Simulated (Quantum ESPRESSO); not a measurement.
## Pd (Fm-3m): coupling and resistivity with EPW

Wanted: λ, Tc and ρ(T) of Pd (Fm-3m) from Quantum ESPRESSO and EPW.

Main program and level: Quantum ESPRESSO 7.5; DFT PBE, scalar-relativistic, plane waves, PseudoDojo 0.4.1 norm-conserving pseudopotentials.

**Measured values to reproduce.**

“Nearly itinerant ferromagnetism in CaNi2 and CaNi3” (2012, arxiv:1204.6355) quotes from earlier work for Pd (bulk crystal): Sommerfeld coefficient γ (elemental Pd, earlier literature) 9.45 mJ/(mol K²).

In doubt: a PseudoDojo file used here is known to give poor structures and forces, which bears on pressures, cells, forces and phonons.

## (1) The starting structure

The structure is cubic, space group Fm-3m (No. 225). Conventional cell: a = 3.893 Å, b = 3.893 Å, c = 3.893 Å, α = 90.00°, β = 90.00°, γ = 90.00°. Nearest to Pd lie 12 Pd at 2.75 Å.

## (2) Relaxation

The cell is relaxed under the functional used for all that follows.

Input file relax.in:

```
&control
   calculation = 'vc-relax'
   prefix = 'x'
   outdir = './tmp'
   pseudo_dir = './pseudo'
   tprnfor = .true.
   tstress = .true.
   etot_conv_thr = 1.0d-05
   forc_conv_thr = 4.0d-04
/
&system
   ibrav = 0
   nat = 1
   ntyp = 1
   ecutwfc = 82.0
   occupations = 'smearing'
   smearing = 'mv'
   degauss = 0.02
/
&electrons
   conv_thr = 1.0d-11
/
&ions
/
&cell
   press_conv_thr = 0.4
/
ATOMIC_SPECIES
 Pd    106.4200  Pd.upf
CELL_PARAMETERS angstrom
     0.000000000    1.946500000    1.946500000
     1.946500000    0.000000000    1.946500000
     1.946500000    1.946500000    0.000000000
ATOMIC_POSITIONS crystal
 Pd     0.000000000   0.000000000   0.000000000
K_POINTS automatic
 12 12 12 0 0 0
```

Run with:

```bash
> OMP_NUM_THREADS=1 mpirun -n 8 pw.x -nk 8 -in relax.in > relax.out
```

What it wrote:

```text
Program PWSCF v.7.5

     This program is part of the open-source Quantum ESPRESSO suite
     for quantum simulation of materials; please cite
         "P. Giannozzi et al., J. Phys.:Condens. Matter 21 395502 (2009);
         "P. Giannozzi et al., J. Phys.:Condens. Matter 29 465901 (2017);
         "P. Giannozzi et al., J. Chem. Phys. 152 154105 (2020);
     in publications or presentations arising from this work. More details at

     Message from routine setup:
     using ibrav=0 with symmetry is DISCOURAGED, use correct ibrav instead

     G-vector sticks info
     --------------------
     sticks:   dense  smooth     PW     G-vecs:    dense   smooth      PW
     Sum         595     595    199                 9841     9841    1807

     Using Slab Decomposition

     bravais-lattice index     =            0
     lattice parameter (alat)  =       5.2020  a.u.
     unit-cell volume          =      99.5382 (a.u.)^3
     number of atoms/cell      =            1
     number of atomic types    =            1
     number of electrons       =        18.00
     number of Kohn-Sham states=           13
     kinetic-energy cutoff     =      82.0000  Ry
     charge density cutoff     =     328.0000  Ry
     scf convergence threshold =      1.0E-11
     mixing beta               =       0.7000
     number of iterations used =            8  plain     mixing
     energy convergence thresh.=      1.0E-05
     force convergence thresh. =      4.0E-04
     press convergence thresh. =      4.0E-01
     Exchange-correlation= PBE
                           (   1   4   3   4   0   0   0)
     nstep                     =           50

     celldm(1)=   5.201975  celldm(2)=   0.000000  celldm(3)=   0.000000
     celldm(4)=   0.000000  celldm(5)=   0.000000  celldm(6)=   0.000000

     crystal axes: (cart. coord. in units of alat)
               a(1) = (   0.000000   0.707107   0.707107 )
               a(2) = (   0.707107   0.000000   0.707107 )
               a(3) = (   0.707107   0.707107   0.000000 )
[...]
number of Kohn-Sham states=           13
     number of k points=    72  Marzari-Vanderbilt smearing, width (Ry)=  0.0200
     estimated scf accuracy    <       0.24365673 Ry
     estimated scf accuracy    <       0.19810345 Ry
     estimated scf accuracy    <       0.00098238 Ry
     estimated scf accuracy    <       0.00001998 Ry
     estimated scf accuracy    <       0.00000040 Ry
     estimated scf accuracy    <       0.00000006 Ry
     estimated scf accuracy    <          2.3E-10 Ry
     estimated scf accuracy    <          1.8E-11 Ry
     the Fermi energy is    18.9583 ev
!    total energy              =    -270.98098376 Ry
     estimated scf accuracy    <          3.2E-14 Ry
     convergence has been achieved in  11 iterations
          total   stress  (Ry/bohr**3)                   (kbar)     P=        0.66
   JOB DONE.
```

The job ended after 7.2 s (8 MPI ranks of Arm Neoverse V2, shared host; 56 s of CPU time).

This step gave:

* free energy: -3686.8841 eV
* pressure: 0.066 GPa
* volume per atom: 15.23 Å³/atom

The volume ends at 15.23 Å³ an atom, +3.3 % from the start.

## (3) Ground state

Linear response needs a tightly converged ground state.

Input file scf.in:

```
&control
   calculation = 'scf'
   prefix = 'x'
   outdir = './tmp'
   pseudo_dir = './pseudo'
   tprnfor = .true.
   tstress = .true.
/
&system
   ibrav = 0
   nat = 1
   ntyp = 1
   ecutwfc = 82.0
   occupations = 'smearing'
   smearing = 'mv'
   degauss = 0.02
/
&electrons
   conv_thr = 1.0d-12
/
ATOMIC_SPECIES
 Pd    106.4200  Pd.upf
CELL_PARAMETERS angstrom
     0.000000000    1.967457500    1.967457500
     1.967457500    0.000000000    1.967457500
     1.967457500    1.967457500    0.000000000
ATOMIC_POSITIONS crystal
 Pd     0.000000000   0.000000000   0.000000000
K_POINTS automatic
 12 12 12 0 0 0
```

Run with:

```bash
> OMP_NUM_THREADS=1 mpirun -n 8 pw.x -nk 8 -in scf.in > scf.out
```

What it wrote:

```text
[banner, memory and clock lines left out]
[...]
number of Kohn-Sham states=           13
     number of k points=    72  Marzari-Vanderbilt smearing, width (Ry)=  0.0200
     estimated scf accuracy    <       0.25404949 Ry
     estimated scf accuracy    <       0.22300225 Ry
     estimated scf accuracy    <       0.00098663 Ry
     estimated scf accuracy    <       0.00002324 Ry
     estimated scf accuracy    <       0.00000043 Ry
     estimated scf accuracy    <       0.00000011 Ry
     estimated scf accuracy    <          1.2E-10 Ry
     estimated scf accuracy    <          7.8E-11 Ry
     estimated scf accuracy    <          3.4E-12 Ry
     the Fermi energy is    18.9583 ev
!    total energy              =    -270.98098376 Ry
     estimated scf accuracy    <          2.2E-14 Ry
     convergence has been achieved in  10 iterations
          total   stress  (Ry/bohr**3)                   (kbar)     P=        0.66
```

Wall time 2.3 s (8 MPI ranks).

Numbers from this step:

| Item | Value |
| --- | --- |
| Fermi energy | 18.96 eV |

The Fermi level lies at 18.96 eV and the pressure is 0.066 GPa.

## (4) Phonons on the coarse mesh

ph.x gives the dynamical matrices and the changes of the potential on a coarse q mesh, which EPW interpolates.

Input file ph.in:

```
phonons
&inputph
   prefix = 'x'
   outdir = './tmp'
   tr2_ph = 1.0d-14
   fildyn = 'x.dyn'
   fildvscf = 'dvscf'
   ldisp = .true.
   nq1 = 4
   nq2 = 4
   nq3 = 4
   alpha_mix(1) = 0.5
   amass(1) = 106.42
/
```

Run with:

```bash
> OMP_NUM_THREADS=1 mpirun -n 8 ph.x -nk 8 -in ph.in > ph.out
```

What it wrote:

```text
[banner, memory and clock lines left out]
Program PHONON v.7.5

     ./tmp/x.save/

     IMPORTANT: XC functional enforced from input :
     Exchange-correlation= PBE
                           (   1   4   3   4   0   0   0)
     Any further DFT definition will be discarded
     Please, verify this is what you really want

     G-vector sticks info

     Reading collected, re-writing distributed wavefunctions in ./tmp/

     Dynamical matrices for ( 4, 4, 4)  uniform grid of q-points
     (   8 q-points):
       N         xq(1)         xq(2)         xq(3)
       1   0.000000000   0.000000000   0.000000000
       2   0.176776695   0.176776695  -0.176776695
       3  -0.353553391  -0.353553391   0.353553391
       4   0.353553391   0.000000000   0.000000000
       5  -0.176776695  -0.530330086   0.530330086
       6   0.000000000  -0.353553391   0.353553391
       7  -0.707106781   0.000000000   0.000000000
       8  -0.707106781   0.353553391   0.000000000

     Number and degeneracy of irreps per q-point
       N         xq(1)         xq(2)         xq(3)   N irreps
       1   0.000000000   0.000000000   0.000000000       1
        3
       2   0.176776695   0.176776695  -0.176776695       2
        1   2
       3  -0.353553391  -0.353553391   0.353553391       2
        1   2
       4   0.353553391   0.000000000   0.000000000       2
        1   2
       5  -0.176776695  -0.530330086   0.530330086       3
     No degeneracy
       6   0.000000000  -0.353553391   0.353553391       3
     No degeneracy
       7  -0.707106781   0.000000000   0.000000000       2
        1   2
       8  -0.707106781   0.353553391   0.000000000       2
        1   2

     Saving dvscf to file. Distribute only q points, not irreducible representations.

     Calculation of q =    0.0000000   0.0000000   0.0000000

     phonons

     bravais-lattice index     =            0
     lattice parameter (alat)  =       5.2580  a.u.
     unit-cell volume          =     102.7881 (a.u.)^3
     number of atoms/cell      =            1
     number of atomic types    =            1
     kinetic-energy cut-off    =      82.0000  Ry
     charge density cut-off    =     328.0000  Ry
     convergence threshold     =      1.0E-14
     beta                      =       0.5000
     number of iterations used =            4
     Exchange-correlation= PBE
                           (   1   4   3   4   0   0   0)

     celldm(1)=    5.25798  celldm(2)=    0.00000  celldm(3)=    0.00000
     celldm(4)=    0.00000  celldm(5)=    0.00000  celldm(6)=    0.00000

     crystal axes: (cart. coord. in units of alat)
               a(1) = (  0.0000  0.7071  0.7071 )
               a(2) = (  0.7071  0.0000  0.7071 )
               a(3) = (  0.7071  0.7071  0.0000 )

     reciprocal axes: (cart. coord. in units 2 pi/alat)
               b(1) = ( -0.7071  0.7071  0.7071 )
               b(2) = (  0.7071 -0.7071  0.7071 )
               b(3) = (  0.7071  0.7071 -0.7071 )

     Atoms inside the unit cell:

     Cartesian axes

     site n.  atom      mass           positions (alat units)
        1  Pd    106.4200   tau(    1) = (    0.00000    0.00000    0.00000  )

     Computing dynamical matrix for
                    q = (   0.0000000   0.0000000   0.0000000 )

     49 Sym.Ops. (with q -> -q+G )

     G cutoff =  229.6955  (  10369 G-vectors)     FFT grid: ( 32, 32, 32)

     number of k points=    72  Marzari-Vanderbilt smearing, width (Ry)=  0.0200

     PseudoPot. # 1 for Pd read from file:
     ./pseudo/Pd.upf
     Pseudo is Norm-conserving + core correction, Zval = 18.0
     Using radial grid of 1252 points,  6 beta functions with:
                l(1) =   0
                l(2) =   0
                l(3) =   1
                l(4) =   1
                l(5) =   2
                l(6) =   2

     Mode symmetry, O_h (m-3m)  point group:

     Atomic displacements:
     There are    1 irreducible representations

     Representation     1      3 modes -  To be done

     Alpha used in Ewald sum =   2.8000

     Representation #   1 modes #   1   2   3

     Self-consistent Calculation

     Pert. #  1: Fermi energy shift (Ry) =     1.6156E-27    -1.9592E-38
     Pert. #  2: Fermi energy shift (Ry) =     3.2312E-27     1.0971E-37
     Pert. #  3: Fermi energy shift (Ry) =     2.6926E-27    -3.1347E-38

      thresh= 1.000E-02 alpha_mix =  0.500 |ddv_scf|^2 =  1.422E-05

     Pert. #  1: Fermi energy shift (Ry) =    -4.0390E-26     1.6530E-39
     Pert. #  2: Fermi energy shift (Ry) =    -2.1541E-26    -1.2245E-40
     Pert. #  3: Fermi energy shift (Ry) =    -1.8310E-26    -3.6734E-40

      thresh= 3.770E-04 alpha_mix =  0.500 |ddv_scf|^2 =  4.107E-07

     Pert. #  1: Fermi energy shift (Ry) =    -2.9619E-27     1.5306E-40
     Pert. #  2: Fermi energy shift (Ry) =     1.2925E-26     1.0714E-40
     Pert. #  3: Fermi energy shift (Ry) =     5.9238E-27     1.2245E-40

      thresh= 6.409E-05 alpha_mix =  0.500 |ddv_scf|^2 =  5.969E-09

     Pert. #  1: Fermi energy shift (Ry) =    -6.1931E-27     5.7397E-42
     Pert. #  2: Fermi energy shift (Ry) =     5.3853E-27     1.1862E-40
     Pert. #  3: Fermi energy shift (Ry) =     1.0771E-27    -5.3571E-41

      thresh= 7.726E-06 alpha_mix =  0.500 |ddv_scf|^2 =  1.147E-10

     Pert. #  1: Fermi energy shift (Ry) =    -8.0779E-28    -4.7831E-43
     Pert. #  2: Fermi energy shift (Ry) =    -1.0771E-27     5.7397E-42
     Pert. #  3: Fermi energy shift (Ry) =     2.6926E-28     9.5662E-43

      thresh= 1.071E-06 alpha_mix =  0.500 |ddv_scf|^2 =  7.989E-13

     Pert. #  1: Fermi energy shift (Ry) =    -7.5394E-27    -9.6409E-43
     Pert. #  2: Fermi energy shift (Ry) =     9.6935E-27     7.7725E-43
     Pert. #  3: Fermi energy shift (Ry) =    -1.3463E-27    -2.9894E-44

      thresh= 8.938E-08 alpha_mix =  0.500 |ddv_scf|^2 =  6.311E-14

     Pert. #  1: Fermi energy shift (Ry) =     0.0000E+00    -8.9683E-44
     Pert. #  2: Fermi energy shift (Ry) =    -3.7697E-27    -3.5873E-43
     Pert. #  3: Fermi energy shift (Ry) =     3.7697E-27    -3.2884E-43

      thresh= 2.512E-08 alpha_mix =  0.500 |ddv_scf|^2 =  2.996E-16

     End of self-consistent calculation

     Convergence has been achieved

     Number of q in the star =    1
     List of q in the star:
          1   0.000000000   0.000000000   0.000000000

     Diagonalizing the dynamical matrix

     q = (    0.000000000   0.000000000   0.000000000 )

 **************************************************************************
     freq (    1) =       0.066455 [THz] =       2.216693 [cm-1]
     freq (    2) =       0.066455 [THz] =       2.216693 [cm-1]
     freq (    3) =       0.066455 [THz] =       2.216693 [cm-1]
[...]
thresh= 7.504E-06 alpha_mix =  0.500 |ddv_scf|^2 =  2.026E-10

      thresh= 1.423E-06 alpha_mix =  0.500 |ddv_scf|^2 =  4.427E-12

      thresh= 2.104E-07 alpha_mix =  0.500 |ddv_scf|^2 =  1.595E-14

      thresh= 1.263E-08 alpha_mix =  0.500 |ddv_scf|^2 =  2.337E-15

     End of self-consistent calculation

     Convergence has been achieved

     Representation #   2 modes #   2   3

     Self-consistent Calculation

      thresh= 1.000E-02 alpha_mix =  0.500 |ddv_scf|^2 =  6.678E-05

[...]
End of self-consistent calculation

     Convergence has been achieved

     Number of q in the star =    3
     List of q in the star:
          1  -0.707106781   0.000000000   0.000000000
          2   0.000000000   0.000000000  -0.707106781
          3   0.000000000  -0.707106781   0.000000000

     Diagonalizing the dynamical matrix

     q = (   -0.707106781   0.000000000   0.000000000 )

 **************************************************************************
     freq (    1) =       4.531316 [THz] =     151.148439 [cm-1]
     freq (    2) =       4.531316 [THz] =     151.148439 [cm-1]
     freq (    3) =       6.416972 [THz] =     214.047160 [cm-1]
 **************************************************************************

     Mode symmetry, D_4h(4/mmm) point group:

     freq (   1-   2) =        151.1  [cm-1]   --> E_u  X_5' M_5'
     freq (   3-   3) =        214.0  [cm-1]   --> A_2u X_4' M_4'

     Calculation of q =   -0.7071068   0.3535534   0.0000000

     G-vector sticks info

     Title:
     phonons

     bravais-lattice index     =            0
     lattice parameter (alat)  =       5.2580  a.u.
     unit-cell volume          =     102.7881 (a.u.)^3
     number of atoms/cell      =            1
     number of atomic types    =            1
     number of electrons       =        18.00
     number of Kohn-Sham states=           13
     kinetic-energy cutoff     =      82.0000  Ry
     charge density cutoff     =     328.0000  Ry
     Exchange-correlation= PBE
                           (   1   4   3   4   0   0   0)

     celldm(1)=   5.257984  celldm(2)=   0.000000  celldm(3)=   0.000000
     celldm(4)=   0.000000  celldm(5)=   0.000000  celldm(6)=   0.000000

     crystal axes: (cart. coord. in units of alat)
               a(1) = (   0.000000   0.707107   0.707107 )
               a(2) = (   0.707107   0.000000   0.707107 )
               a(3) = (   0.707107   0.707107   0.000000 )

     reciprocal axes: (cart. coord. in units 2 pi/alat)
               b(1) = ( -0.707107  0.707107  0.707107 )
               b(2) = (  0.707107 -0.707107  0.707107 )
               b(3) = (  0.707107  0.707107 -0.707107 )

     PseudoPot. # 1 for Pd read from file:
     ./pseudo/Pd.upf
     Pseudo is Norm-conserving + core correction, Zval = 18.0
     Using radial grid of 1252 points,  6 beta functions with:
[...]
l(5) =   2
                l(6) =   2

     atomic species   valence    mass     pseudopotential
     Pd               18.00   106.42000     Pd( 1.00)

     48 Sym. Ops., with inversion, found

   Cartesian axes

     site n.     atom                  positions (alat units)
         1        Pd     tau(   1) = (   0.0000000   0.0000000   0.0000000  )

     number of k points=   524  Marzari-Vanderbilt smearing, width (Ry)=  0.0200

     Number of k-points >= 100: set verbosity='high' to print them.

     Dense  grid:    10369 G-vectors     FFT dimensions: (  32,  32,  32)

     The potential is recalculated from file :
     ./tmp/_ph0/x.q_8/x.save/charge-density

     Starting wfcs are    9 atomic +    4 random wfcs

     Band Structure Calculation
     Davidson diagonalization with overlap

     ethr =  5.56E-11,  avg # of iterations = 14.2

     End of band structure calculation

     Number of k-points >= 100: set verbosity='high' to print the bands.

     the Fermi energy is    18.9583 ev

     Writing config to output data dir ./tmp/_ph0/x.q_8/x.save/ :
     XML data file

     phonons

     bravais-lattice index     =            0
     lattice parameter (alat)  =       5.2580  a.u.
     unit-cell volume          =     102.7881 (a.u.)^3
     number of atoms/cell      =            1
     number of atomic types    =            1
     kinetic-energy cut-off    =      82.0000  Ry
     charge density cut-off    =     328.0000  Ry
     convergence threshold     =      1.0E-14
     beta                      =       0.5000
     number of iterations used =            4
     Exchange-correlation= PBE
                           (   1   4   3   4   0   0   0)

     celldm(1)=    5.25798  celldm(2)=    0.00000  celldm(3)=    0.00000
     celldm(4)=    0.00000  celldm(5)=    0.00000  celldm(6)=    0.00000

     crystal axes: (cart. coord. in units of alat)
               a(1) = (  0.0000  0.7071  0.7071 )
               a(2) = (  0.7071  0.0000  0.7071 )
               a(3) = (  0.7071  0.7071  0.0000 )

     reciprocal axes: (cart. coord. in units 2 pi/alat)
               b(1) = ( -0.7071  0.7071  0.7071 )
               b(2) = (  0.7071 -0.7071  0.7071 )
               b(3) = (  0.7071  0.7071 -0.7071 )

     Atoms inside the unit cell:

     Cartesian axes

     site n.  atom      mass           positions (alat units)
        1  Pd    106.4200   tau(    1) = (    0.00000    0.00000    0.00000  )

     Computing dynamical matrix for
                    q = (  -0.7071068   0.3535534   0.0000000 )

      8 Sym.Ops. (no q -> -q+G )

     G cutoff =  229.6955  (  10369 G-vectors)     FFT grid: ( 32, 32, 32)

     number of k points=   524  Marzari-Vanderbilt smearing, width (Ry)=  0.0200

     PseudoPot. # 1 for Pd read from file:
     ./pseudo/Pd.upf
     Pseudo is Norm-conserving + core correction, Zval = 18.0
     Using radial grid of 1252 points,  6 beta functions with:
                l(1) =   0
                l(2) =   0
                l(3) =   1
                l(4) =   1
                l(5) =   2
                l(6) =   2

     Mode symmetry, D_2d (-42m) point group:

     Atomic displacements:
     There are    2 irreducible representations

     Representation     1      1 modes -  To be done

     Representation     2      2 modes -  To be done

     Alpha used in Ewald sum =   2.8000

     Representation #   1 mode #   1

     Self-consistent Calculation

[...]
End of self-consistent calculation

     Convergence has been achieved

     Representation #   2 modes #   2   3

     Self-consistent Calculation

      thresh= 1.000E-02 alpha_mix =  0.500 |ddv_scf|^2 =  1.983E-04

      thresh= 1.408E-03 alpha_mix =  0.500 |ddv_scf|^2 =  8.901E-06

      thresh= 2.983E-04 alpha_mix =  0.500 |ddv_scf|^2 =  7.594E-08

      thresh= 2.756E-05 alpha_mix =  0.500 |ddv_scf|^2 =  2.813E-09

      thresh= 5.304E-06 alpha_mix =  0.500 |ddv_scf|^2 =  2.473E-11

      thresh= 4.973E-07 alpha_mix =  0.500 |ddv_scf|^2 =  9.993E-13

      thresh= 9.996E-08 alpha_mix =  0.500 |ddv_scf|^2 =  6.345E-14

      thresh= 2.519E-08 alpha_mix =  0.500 |ddv_scf|^2 =  1.724E-15

     End of self-consistent calculation

     Convergence has been achieved

     Number of q in the star =    6
     List of q in the star:
          1  -0.707106781   0.353553391  -0.000000000
          2   0.707106781   0.000000000   0.353553391
          3   0.707106781   0.000000000  -0.353553391
          4   0.707106781  -0.353553391   0.000000000
          5   0.353553391   0.000000000  -0.707106781
          6  -0.353553391  -0.000000000   0.707106781

     Diagonalizing the dynamical matrix

     q = (   -0.707106781   0.353553391   0.000000000 )

 **************************************************************************
     freq (    1) =       3.969122 [THz] =     132.395650 [cm-1]
     freq (    2) =       5.384795 [THz] =     179.617425 [cm-1]
     freq (    3) =       5.384795 [THz] =     179.617425 [cm-1]
 **************************************************************************

     Mode symmetry, D_2d (-42m) point group:

     freq (   1-   1) =        132.4  [cm-1]   --> B_2  X_3  W_2
     freq (   2-   3) =        179.6  [cm-1]   --> E    X_5  W_3
```

Run time: 7.5 min. Hardware: 8 MPI ranks.

This step gave:

```
lowest frequency off the zone centre                                            : 66.12 cm⁻¹
largest magnitude of the acoustic modes at the zone centre, before the sum rule : 2.217 cm⁻¹
```

[end of part 1 of 4]

[The logs of pw.x and epw.x are selected lines.]

[Logs are printed without paths, hosts, clocks, repeated set-up lines and the standing remarks that a program may print on its own settings, such as how far it seeks lower states.]

[Hosts, paths, dates, database ids (printed as entryN), source tags and the programs' standing remarks are cut or masked in the printed files.]
